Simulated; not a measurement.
## I_O (+1) in a 80-atom cell of Ga2O3 (R-3c)

Aim: the structure, spin and electronic states of I_O in Ga2O3 (R-3c) with charge +1. The model is a cell of 80 host atoms with 1 O taken out and 1 I put in.

Calculated with an electronic-structure code; plane-wave PAW DFT, PBEsol; relaxation and single points of a defect supercell at fixed charge in a uniform background.

**1. Starting point**

The cell holds 80 atoms: 32 Ga, 47 O and 1 I. Its edges and angles: a = 10.664 Å, b = 10.664 Å, c = 10.664 Å, α = 55.9°, β = 55.9°, γ = 55.9°. It derives from Ga2O3 (space group R-3c). Nearest the centre at fractional (0.625, 0.276, 0.474): I48 at 0.00 Å, Ga1 at 1.93 Å, Ga42 at 1.93 Å, Ga53 at 2.08 Å, Ga54 at 2.08 Å, O19 at 2.62 Å, O80 at 2.62 Å, O15 at 2.72 Å. The cell carries charge +1.

Structure file:

```xyz
80
Lattice="5.0005 2.8870 8.9651 -5.0005 2.8870 8.9651 0.0000 -5.7741 8.9651" Properties=species:S:1:pos:R:3 pbc="T T T"
Ga    0.0000    0.0000   11.5073
Ga    0.0000    0.0000    8.6642
Ga    0.0000    0.0000    1.9403
Ga    0.0000    0.0000    4.7835
O     0.7571    1.5757    5.6032
O     0.9861   -1.4435    5.6032
O    -1.7432   -0.1322    5.6032
O    -0.7571   -1.5757    7.8445
O     1.7432    0.1322    7.8445
O    -0.9861    1.4435    7.8445
Ga    0.0000   -2.8870   15.9899
Ga    0.0000   -2.8870   13.1467
Ga    0.0000   -2.8870    6.4229
Ga    0.0000   -2.8870    9.2661
O     0.7571   -1.3113   10.0857
O     0.9861   -4.3306   10.0857
O    -1.7432   -3.0192   10.0857
O    -0.7571   -4.4628   12.3270
O     1.7432   -2.7548   12.3270
O    -0.9861   -1.4435   12.3270
Ga   -2.5002    1.4435   15.9899
Ga   -2.5002    1.4435   13.1467
Ga   -2.5002    1.4435    6.4229
Ga   -2.5002    1.4435    9.2661
O    -1.7432    3.0192   10.0857
O    -1.5142    0.0000   10.0857
O    -4.2434    1.3113   10.0857
O    -3.2573   -0.1322   12.3270
O    -0.7571    1.5757   12.3270
O    -3.4863    2.8870   12.3270
Ga   -2.5002   -1.4435   20.4724
Ga   -2.5002   -1.4435   17.6293
Ga   -2.5002   -1.4435   10.9054
Ga   -2.5002   -1.4435   13.7486
O    -1.7432    0.1322   14.5683
O    -1.5142   -2.8870   14.5683
O    -4.2434   -1.5757   14.5683
O    -3.2573   -3.0192   16.8096
O    -0.7571   -1.3113   16.8096
O    -3.4863    0.0000   16.8096
Ga    2.5002    1.4435   15.9899
Ga    2.5002    1.4435   13.1467
Ga    2.5002    1.4435    6.4229
Ga    2.5002    1.4435    9.2661
O     3.2573    3.0192   10.0857
O     3.4863    0.0000   10.0857
O     0.7571    1.3113   10.0857
I     1.7432   -0.1322   12.3270
O     4.2434    1.5757   12.3270
O     1.5142    2.8870   12.3270
Ga    2.5002   -1.4435   20.4724
Ga    2.5002   -1.4435   17.6293
Ga    2.5002   -1.4435   10.9054
Ga    2.5002   -1.4435   13.7486
O     3.2573    0.1322   14.5683
O     3.4863   -2.8870   14.5683
O     0.7571   -1.5757   14.5683
O     1.7432   -3.0192   16.8096
O     4.2434   -1.3113   16.8096
O     1.5142    0.0000   16.8096
Ga    0.0000    2.8870   20.4724
Ga    0.0000    2.8870   17.6293
Ga    0.0000    2.8870   10.9054
Ga    0.0000    2.8870   13.7486
O     0.7571    4.4628   14.5683
O     0.9861    1.4435   14.5683
O    -1.7432    2.7548   14.5683
O    -0.7571    1.3113   16.8096
O     1.7432    3.0192   16.8096
O    -0.9861    4.3306   16.8096
Ga    0.0000    0.0000   24.9550
Ga    0.0000    0.0000   22.1118
Ga    0.0000    0.0000   15.3880
Ga    0.0000    0.0000   18.2312
O     0.7571    1.5757   19.0508
O     0.9861   -1.4435   19.0508
O    -1.7432   -0.1322   19.0508
O    -0.7571   -1.5757   21.2921
O     1.7432    0.1322   21.2921
O    -0.9861    1.4435   21.2921
```

Screening for the image-charge correction: ε∞ = (4.48, 4.48, 4.35), ε0 = (13.06, 13.06, 18.86), computed on the host (DFPT, PBEsol).

The cell's shortest repeat is 10.0 Å.

**2. Geometry, PBEsol**

Random displacements of about 0.05 Å break the site symmetry at the start, so that the relaxation can reach a distorted minimum if there is one. Forces are taken at one point at (¼, ¼, ¼). The cell holds 1 electron fewer than the neutral one, with a uniform background that keeps it neutral on the whole.

Contents of qp1.relax/input.yaml:

```yaml
crystal:
  lattice:
    - [2.50024695, 1.44351827, 4.48255119]
    - [-2.50024695, 1.44351827, 4.48255119]
    - [0.0, -2.88703649, 4.48255121]
  atoms:
    - { symbol: Ga, position: [0.85571286, 0.85571286, 0.85571286] }
    - { symbol: Ga, position: [0.64428714, 0.64428714, 0.64428714] }
    - { symbol: Ga, position: [0.14428714, 0.14428714, 0.14428714] }
    - { symbol: Ga, position: [0.35571286, 0.35571286, 0.35571286] }
    - { symbol: O, position: [0.75, 0.44719662, 0.05280338] }
    - { symbol: O, position: [0.44719662, 0.05280338, 0.75] }
    - { symbol: O, position: [0.05280338, 0.75, 0.44719662] }
    - { symbol: O, position: [0.25, 0.55280338, 0.94719662] }
    - { symbol: O, position: [0.94719662, 0.25, 0.55280338] }
    - { symbol: O, position: [0.55280338, 0.94719662, 0.25] }
  supercell: [2, 2, 2]
  defects: [{ substitution: { at: 47, symbol: I } }]
total_charge: 1
basis:
  ecutwfc: 420
  xc_grid: 2
hamiltonian:
  xc: pbesol
kpoints:
  mp_grid: { grid: [1, 1, 1], shift: [0.25, 0.25, 0.25] }
scf:
  occupations: { method: fixed }
  max_iter: 60
output:
  forces: true
  charged_corrections:
    epsilon: [4.48, 4.48, 4.35]
    static_epsilon: [13.06, 13.06, 18.86]
relax:
  f_tol: 0.02
  max_steps: 80
  random_displacement: { amplitude: 0.05, seed: 9713 }
checkpoint:
  write: "../qp1.relax.run"
  compress: false
  write_wavefunctions: true
  write_every: 100000
```

Command:

```
$ dft run input.yaml --threads 8 --pin off --max-ram 22609MiB --backend cpu --events-out ev --progress --plain --runs-dir out
```

Numbers of over 12 decimals in the logs are rounded to 6 here.

The log of the run:

```text
[... repeated set-up lines and file paths are left out, and long positions are rounded to six places ...]
Engine: dft, aarch64-unknown-linux-gnu
Pseudopotentials: kind: paw
Pseudopotential: Ga, paw, valence charge 13, recommended cutoff 420 eV (normal), Ga.paw
Pseudopotential: O, paw, valence charge 6, recommended cutoff 420 eV (normal), O.paw
Pseudopotential: I, paw, valence charge 17, recommended cutoff 420 eV (normal), I.paw
Functional definition: PBEsol
  exchange = pbesol_x
  correlation = pbesol_c
Crystal: 80 atoms, lattice volume = 776.554 Å³
Basis set: ecut = 420 eV, 15215 PW (Γ), exchange–correlation on 144×144×144 points (8 copies of the dense FFT grid, shifted against one another)
Bands: 437, of which v1, the nominal top of the filled ones, is band 357 counted from 1 (356 counted from 0)
Symmetry: 1 space group operations
k-points: 1
Non-local potential: Ga, projectors of the file, l = 0: 2, l = 1: 2, l = 2: 3, l = 3: 1
Non-local potential: O, projectors of the file, l = 0: 2, l = 1: 2, l = 2: 1
Non-local potential: I, projectors of the file, l = 0: 2, l = 1: 2, l = 2: 2, l = 3: 2
PAW form: soft (Blöchl's): semilocal exchange-correlation on the pseudo side does not see the compensation charge
PAW frozen core: Ga, regenerated for the run's functional, and the local potential with it (the file was generated under x = pbe(κ = 0.804, μ = 0.219515), c = pbe(β = 0.066725))
PAW frozen core: O, regenerated for the run's functional, and the local potential with it (the file was generated under x = pbe(κ = 0.804, μ = 0.219515), c = pbe(β = 0.066725))
PAW frozen core: I, regenerated for the run's functional, and the local potential with it (the file was generated under x = pbe(κ = 0.804, μ = 0.219515), c = pbe(β = 0.066725))
PAW one-centre angular grid: Ga, 590 points (default); XC on 64 Gauss nodes
PAW one-centre angular grid: O, 110 points (default); XC on 64 Gauss nodes
PAW one-centre angular grid: I, 590 points (default); XC on 64 Gauss nodes
Initial density: superposition of atomic densities (neutral atoms scaled as one to the charged cell's electrons: chi_scale 0, normalization atom), corrected by the library's trained network
Initial wavefunctions: pseudopotential atomic-orbital guess
Functional: x = pbesol(κ = 0.804, μ = 0.123457), c = pbesol(β = 0.046)
SCF iter   1: F=—  HF=-153596.933308 eV  |F-HF|=—  |Δ(HF+E_count)|=         —  Δρ=1.53e-2  dr2=1.68e0  ethr=1.77e-3  ⟨swp⟩=6.0  Hψ=1502  notcnv=0  defer=77
preconditioner: auto → Resta (q_TF=auto, 2.690 Å⁻¹)  ε∞=4.9  [insulator: Δε(μ)=3.055 eV  Ē_g=18.007 eV  n_scr=276 (ndim 8)  ℏωp=35.4 eV  f_vac=0.014  ε∞_Penn≈4.9]
SCF iter   2: F=—  HF=-153596.462851 eV  |F-HF|=—  |Δ(HF+E_count)|=   4.70e-1  Δρ=3.53e-3  dr2=1.74e-1  ethr=2.36e-4  ⟨swp⟩=3.0  Hψ=606  notcnv=0  defer=78
SCF iter   3: F=—  HF=-153596.416507 eV  |F-HF|=—  |Δ(HF+E_count)|=   4.63e-2  Δρ=1.97e-3  dr2=4.77e-2  ethr=2.44e-5  ⟨swp⟩=4.0  Hψ=718  notcnv=0  defer=78
SCF iter   4: F=—  HF=-153596.402874 eV  |F-HF|=—  |Δ(HF+E_count)|=   1.36e-2  Δρ=7.51e-4  dr2=2.76e-3  ethr=6.69e-6  ⟨swp⟩=4.0  Hψ=721  notcnv=0  defer=78
SCF iter   5: F=—  HF=-153596.400766 eV  |F-HF|=—  |Δ(HF+E_count)|=   2.11e-3  Δρ=2.25e-4  dr2=3.21e-4  ethr=3.86e-7  ⟨swp⟩=2.0  Hψ=830  notcnv=0  defer=78
SCF iter   6: F=—  HF=-153596.400712 eV  |F-HF|=—  |Δ(HF+E_count)|=   5.43e-5  Δρ=6.97e-5  dr2=3.76e-5  ethr=4.49e-8  ⟨swp⟩=2.0  Hψ=713  notcnv=0  defer=78
SCF iter   7: F=-153596.400703 eV  HF=-153596.400710 eV  |F-HF|=6.96e-6  |Δ(HF+E_count)|=   1.65e-6  Δρ=3.53e-5  dr2=8.58e-6  ethr=1.40e-9  ⟨swp⟩=4.0  Hψ=1512  notcnv=0
SCF 1 converged in 7 iterations: F = -153596.400703 eV  dr2 = 8.58e-6
  greatest PAW one-centre occupation: 1.001 electrons in one spin orbital (limit 2), on the I atom at site 47 (counted from 0), in its partial waves of l = 2
relax step   1: F+E_penalty+E_count = -153596.40070295 eV  Δ(F+E_penalty+E_count) = +0.000e0 eV  max|allowed force component| = 2.060e1 eV/Å  Δτ_max = 0.0000 Å  (7 SCF iters, dr2 threshold 1.00e-5 eV, accepted)
[... the SCF cycles and remarks between the steps are left out from here to the last step ...]
relax step   2: F+E_penalty+E_count = -153604.91224356 eV  Δ(F+E_penalty+E_count) = -8.512e0 eV  max|allowed force component| = 8.241e0 eV/Å  Δτ_max = 0.1949 Å  (6 SCF iters, dr2 threshold 1.00e-4 eV, accepted)
relax step   3: F+E_penalty+E_count = -153609.22677251 eV  Δ(F+E_penalty+E_count) = -4.315e0 eV  max|allowed force component| = 2.599e0 eV/Å  Δτ_max = 0.1996 Å  (7 SCF iters, dr2 threshold 1.00e-4 eV, accepted)
relax step   4: F+E_penalty+E_count = -153610.31297765 eV  Δ(F+E_penalty+E_count) = -1.086e0 eV  max|allowed force component| = 2.020e-1 eV/Å  Δτ_max = 0.2000 Å  (6 SCF iters, dr2 threshold 1.00e-4 eV, accepted)
relax step   5: F+E_penalty+E_count = -153610.34710449 eV  Δ(F+E_penalty+E_count) = -3.413e-2 eV  max|allowed force component| = 6.956e-2 eV/Å  Δτ_max = 0.0467 Å  (7 SCF iters, dr2 threshold 2.55e-6 eV, accepted)
SCF iter   1: F=—  HF=-153610.351673 eV  |F-HF|=—  |Δ(HF+E_count)|=         —  Δρ=1.24e-3  dr2=4.33e-3  ethr=6.18e-6  ⟨swp⟩=5.0  Hψ=981  notcnv=0  defer=78
SCF iter   2: F=—  HF=-153610.350405 eV  |F-HF|=—  |Δ(HF+E_count)|=   1.27e-3  Δρ=5.97e-4  dr2=9.74e-4  ethr=6.07e-7  ⟨swp⟩=2.0  Hψ=496  notcnv=0  defer=78
SCF iter   3: F=—  HF=-153610.350190 eV  |F-HF|=—  |Δ(HF+E_count)|=   2.14e-4  Δρ=1.05e-4  dr2=6.93e-5  ethr=1.36e-7  ⟨swp⟩=2.0  Hψ=670  notcnv=0  defer=78
SCF iter   4: F=—  HF=-153610.349438 eV  |F-HF|=—  |Δ(HF+E_count)|=   7.52e-4  Δρ=3.65e-5  dr2=9.36e-6  ethr=9.70e-9  ⟨swp⟩=2.0  Hψ=707  notcnv=0  defer=78
SCF iter   5: F=—  HF=-153610.349441 eV  |F-HF|=—  |Δ(HF+E_count)|=   2.78e-6  Δρ=1.54e-5  dr2=1.64e-6  ethr=1.31e-9  ⟨swp⟩=2.0  Hψ=697  notcnv=0  defer=78
SCF iter   6: F=—  HF=-153610.349441 eV  |F-HF|=—  |Δ(HF+E_count)|=   1.50e-7  Δρ=4.63e-6  dr2=1.79e-7  ethr=2.30e-10  ⟨swp⟩=2.0  Hψ=718  notcnv=0  defer=78
SCF iter   7: F=-153610.349441 eV  HF=-153610.349441 eV  |F-HF|=8.47e-9  |Δ(HF+E_count)|=   1.74e-8  Δρ=1.74e-6  dr2=2.62e-8  ethr=1.40e-11  ⟨swp⟩=4.0  Hψ=1251  notcnv=0
SCF 6 converged in 7 iterations: F = -153610.349441 eV  dr2 = 2.62e-8
relax step   6: F+E_penalty+E_count = -153610.34944094 eV  Δ(F+E_penalty+E_count) = -2.336e-3 eV  max|allowed force component| = 1.059e-2 eV/Å  Δτ_max = 0.0101 Å  (7 SCF iters, accepted)
NSCF: frozen V_eff on 1 k-points
the band table was solved once a step of the walk had ended and its energy, with any forces and stress, was formed, with the checks that follow a solve (1670 applications of the Hamiltonian). They found nothing against the state; [...]
SCF converged after 7 iterations
Free energy (F): -153610.349441 eV
Harris-Foulkes:  -153610.349441 eV  (|F-HF|=8.47e-9)
Internal energy: -153610.349441 eV  (E = F + TS)
E sigma→0 (E₀):  -153610.349441 eV
Fermi energy:    10.162321 eV
--- Per-component energies (eV) ---
  E_band       = -63.061336
  E_kinetic    = 12188.711826
  E_local      = -68591.561166  (includes V_loc(G=0)·N_el)
  E_nonlocal   = 16093.213740
  E_hartree    = 31194.240486
  E_xc         = -5703.803117
  E_vxc        = -6345.723012  (∫ρ·V_xc dr)
  E_paw        = -74602.954266  (= ΣΔE_a)
  E_vpaw       = -15796.300772  (= ΣTr[D̂ρ^β])
  E_aug_tail   = 0.112929  (compensation charges beyond the density's cutoff)
  E_ewald      = -64217.995837
  E_core_change = 29.685964  (= ΣΔE_core)
  E_smearing   = -0.000000  (= −TS)
  E_closure    = -0.000000  (closes the sum)
  E_deformation_potential = 19.007656  (in the stress; not in F)
  Σ components = -153610.349441   (vs F -153610.349441, Δ=0.00e0)
--- Forces (eV/Å), atoms counted from 1 ---
  atom   1  Ga     0.00756175    -0.00502205     0.00553611
  atom   2  Ga     0.00309153    -0.00066069     0.00060651
  [... 12 atoms left out ...]
  atom  15  O     -0.00296758    -0.00062746     0.00051452
  [... 3 atoms left out ...]
  atom  19  O      0.00004646    -0.00214185     0.00162498
  [... 22 atoms left out ...]
  atom  42  Ga    -0.00064718    -0.01036149    -0.00276028
  [... 4 atoms left out ...]
  atom  47  O     -0.00237956    -0.00226518    -0.00508328
  atom  48  I     -0.00084263    -0.00269137    -0.00057408
  [... 4 atoms left out ...]
  atom  53  Ga    -0.00226663     0.00050853    -0.00221231
  atom  54  Ga     0.00059058     0.00147798     0.00293323
  atom  55  O      0.00233256     0.00339000    -0.00120240
  [... 24 atoms left out ...]
  atom  80  O      0.00228410    -0.00175579    -0.00094390
  max |Σ_I F_I| component: 2.45e-5 eV/Å
--- Charged-cell corrections in eV (Makov–Payne, q = +1.000 e, ε = [13.060, 13.060, 18.860]) ---
  F (periodic)     = -153610.349441  (uncorrected; the corrections below are reported, never added to it)
  E_corr1          = +0.153107  (monopole, q²α_M/2ε̄L, of the cell on which ε is isotropic)
  F Makov-Payne    = -153610.196334  (F + E_corr1; no measured alignment; for a localised charge, not one spread in a band: unchecked)
  no potential alignment in this run, which stands beside a crystal: run the host's input off dft write-host-input, and read the two finished runs by dft place-levels (neither reads a slab, a wire or a sheet, whose cell leaves a vacuum)
--- Band table (eV) ---
  k-point 0: bands = ["-34.2881", "-34.2847", "-34.2139", "-34.1751", [... 429 left out ...] "21.1380", "21.1768", "21.2404", "21.3081"]
--- Relaxed structure (6 steps of the walk, 6 accepted, 0 SCFs on fresh bases) ---
  F+E_penalty+E_count = -153610.34944094 eV   max|allowed force component| = 1.059e-2 eV/Å
  atoms:
    - { symbol: Ga, position: [0.373539, 0.476651, 0.415044] }
    - { symbol: Ga, position: [0.319934, 0.316652, 0.321060] }
    [... 12 atoms left out ...]
    - { symbol: O, position: [0.364612, 0.221223, 0.527842] }
    [... 3 atoms left out ...]
    - { symbol: O, position: [0.470883, 0.119865, 0.780807] }
    [... 22 atoms left out ...]
    - { symbol: Ga, position: [0.876618, 0.335220, 0.273355] }
    [... 4 atoms left out ...]
    - { symbol: O, position: [0.515851, 0.382856, 0.217492] }
    - { symbol: I, position: [0.625096, 0.295219, 0.455068] }
    [... 4 atoms left out ...]
    - { symbol: Ga, position: [0.553712, 0.053454, 0.582214] }
    - { symbol: Ga, position: [0.696375, 0.168071, 0.696865] }
    - { symbol: O, position: [0.885456, 0.222394, 0.529144] }
    [... 24 atoms left out ...]
    - { symbol: O, position: [0.779158, 0.969450, 0.630431] }
```

Run time: 87 s. Hardware: 8 threads of Arm Neoverse V2, shared host; peak memory 2.4 GiB.

Relaxation path:

| step | energy less that of the first step (eV) | largest force component (eV/Å) |
| --- | --- | --- |
| 1 | 0.0000 | 20.6018 |
| 2 | -8.5115 | 8.2408 |
| 3 | -12.8261 | 2.5986 |
| 4 | -13.9123 | 0.2020 |
| 5 | -13.9464 | 0.0696 |
| 6 | -13.9487 | 0.0106 |

The atoms that moved most (Å, from the sites as typed, ahead of the random displacement, the mean shift of all atoms taken out):

```
atom      dx      dy      dz  length
Ga42   0.205   0.482   0.166   0.549
 Ga1  -0.518   0.063  -0.167   0.548
Ga54   0.139  -0.079   0.246   0.294
Ga53  -0.001  -0.160  -0.245   0.293
 O26  -0.177  -0.094  -0.127   0.237
  O7   0.170   0.106   0.127   0.237
 I48  -0.096   0.167   0.001   0.192
 Ga4   0.156   0.067   0.019   0.171
```

The largest force component ends at 0.0106 eV/Å, within the tolerance of 0.02 eV/Å. The energy fell by 13.95 eV, counted from the randomly displaced start.

Neighbours of I48 at the end:

```csv
atom,distance (Å)
Ga42,2.380
Ga1,2.380
Ga54,2.488
Ga53,2.488
O80,2.834
O19,2.834
O66,2.842
O47,2.843
O55,2.879
O15,2.880
```

(Part 1 of 2 ends here.)

[Logs are printed without paths, hosts, clocks, repeated set-up lines and the standing remarks that a program may print on its own settings, such as how far it seeks lower states.]

[Hosts, paths, dates, database ids (printed as entryN), source tags and the programs' standing remarks are cut or masked in the printed files.]

[A defect's name tells the site on which it was built; relaxed atoms can leave that site.]

[For some hosts the program warned that the k-mesh of the response run may be too coarse for force constants and the static dielectric constant; such warnings are not shown here.]
